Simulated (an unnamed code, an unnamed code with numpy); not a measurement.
## SiC (Moissanite 3C): pressure against V/V0, fitted and tested on a withheld row

System: SiC (Moissanite 3C), 1 Si and 1 C in the cell, space group F-43m. Cell as run: a = 3.081, b = 3.081, c = 3.081 Å, angles 60.0, 60.0, 60.0°, 2 atoms. From the study “SiC (Moissanite 3C): band edges against volume”.

Method: DFT r2SCAN, scalar-relativistic, plane waves, PAW; PAW set soft_1 (unnamed code). Settings shared by all rows: cutoff 500 eV, 8×8×8 k-mesh. A parabola through the 5 volumes nearest rest with the conduction minimum at X gives dE_g/dlnV = 0.67 eV at V/V0 = 1, and the pressures give a bulk modulus of 228 GPa there, so the gap moves by -3 meV/GPa. Semilocal functionals usually give gaps that are too small, and light masses that are too light along with them. Without spin–orbit coupling the valence top is threefold; the coupling would split off one band and change the heavy-hole masses.

Symmetry fixes shape and sites; hole masses are thermal values and scatter by a few per cent.

Results; the value marked ? is withheld:

| V/V0 | pressure (GPa) |
| --- | --- |
| 0.88 | 37.14 |
| 0.91 | 25.72 |
| 0.94 | 15.86 |
| 0.96 | ? |
| 0.98 | 4.78 |
| 1 | 0.00 |
| 1.02 | -4.34 |
| 1.04 | -8.27 |
| 1.06 | -11.83 |

Q: Choose a law, fit it, and give the withheld pressure (V/V0 = 0.96).

**Law.** The bulk modulus is B = −dP/d ln V, and it changes with volume, so the pressure is fitted as a parabola in u = ln(V/0.98). In symbols, P = c0 + c1 u + c2 u², with pressure in GPa.

**Fit.** Least squares on 8 rows gives c0 = 4.7573, c1 = -248.236 and c2 = 482.421.

```
V/V0          u  computed      fit  computed − fit
0.88   -0.10763     37.14   37.064           0.076
0.91  -0.074108     25.72   25.803          -0.083
0.94  -0.041673     15.86   15.940          -0.080
0.98          0      4.78    4.757           0.023
   1   0.020203      0.00   -0.061           0.061
1.02   0.040005     -4.34   -4.401           0.061
1.04   0.059423     -8.27   -8.290           0.020
1.06   0.078472    -11.83  -11.752          -0.078
```

At V = 0.98, where u = 0, the slope gives B = −dP/d ln V = 248 GPa. The fit crosses zero pressure at u = 0.0199, V = 0.9997.

**Prediction.** At V/V0 = 0.96, u = -0.020619, so the law predicts 10.081 GPa. The computed value is 10.05 GPa, 0.031 below the prediction (0.3 % of it). The row lies between fitted rows, so this is an interpolation. The miss is smaller than the rms residual of the fit, 0.065.

Measured cost of this study's runs, whether or not they are used above (unnamed code, r2SCAN, SiC, 2 atoms, k-mesh 8×8×8, cutoff 500 eV), all on 4 threads of Intel Xeon Platinum 8375C at 2.90GHz (Ice Lake), shared host:

| run | dense mesh | runs | wall time |
| --- | --- | --- | --- |
| SCF | – | 10 | 0.61 to 0.71 s each |
| cell relaxation | – | 2 | 1.2 to 2.3 s each |
| SCF, dense-mesh levels and bands, from a saved state | 16×16×16 | 9 | 1.3 to 1.7 s each |
| SCF and states at listed k-points, from a saved state | – | 9 | 0.98 to 1.2 s each |

Each time is that of one step. Some steps read the files of earlier runs, which need not all be listed here.

[Launcher and loader lines and one remark on files are left out of these logs.]

[Logs are printed without paths, hosts, clocks, repeated set-up lines and the standing remarks that a program may print on its own settings, such as how far it seeks lower states.]

[Hosts, paths, dates, database ids (printed as entryN), source tags and the programs' standing remarks are cut or masked in the printed files.]
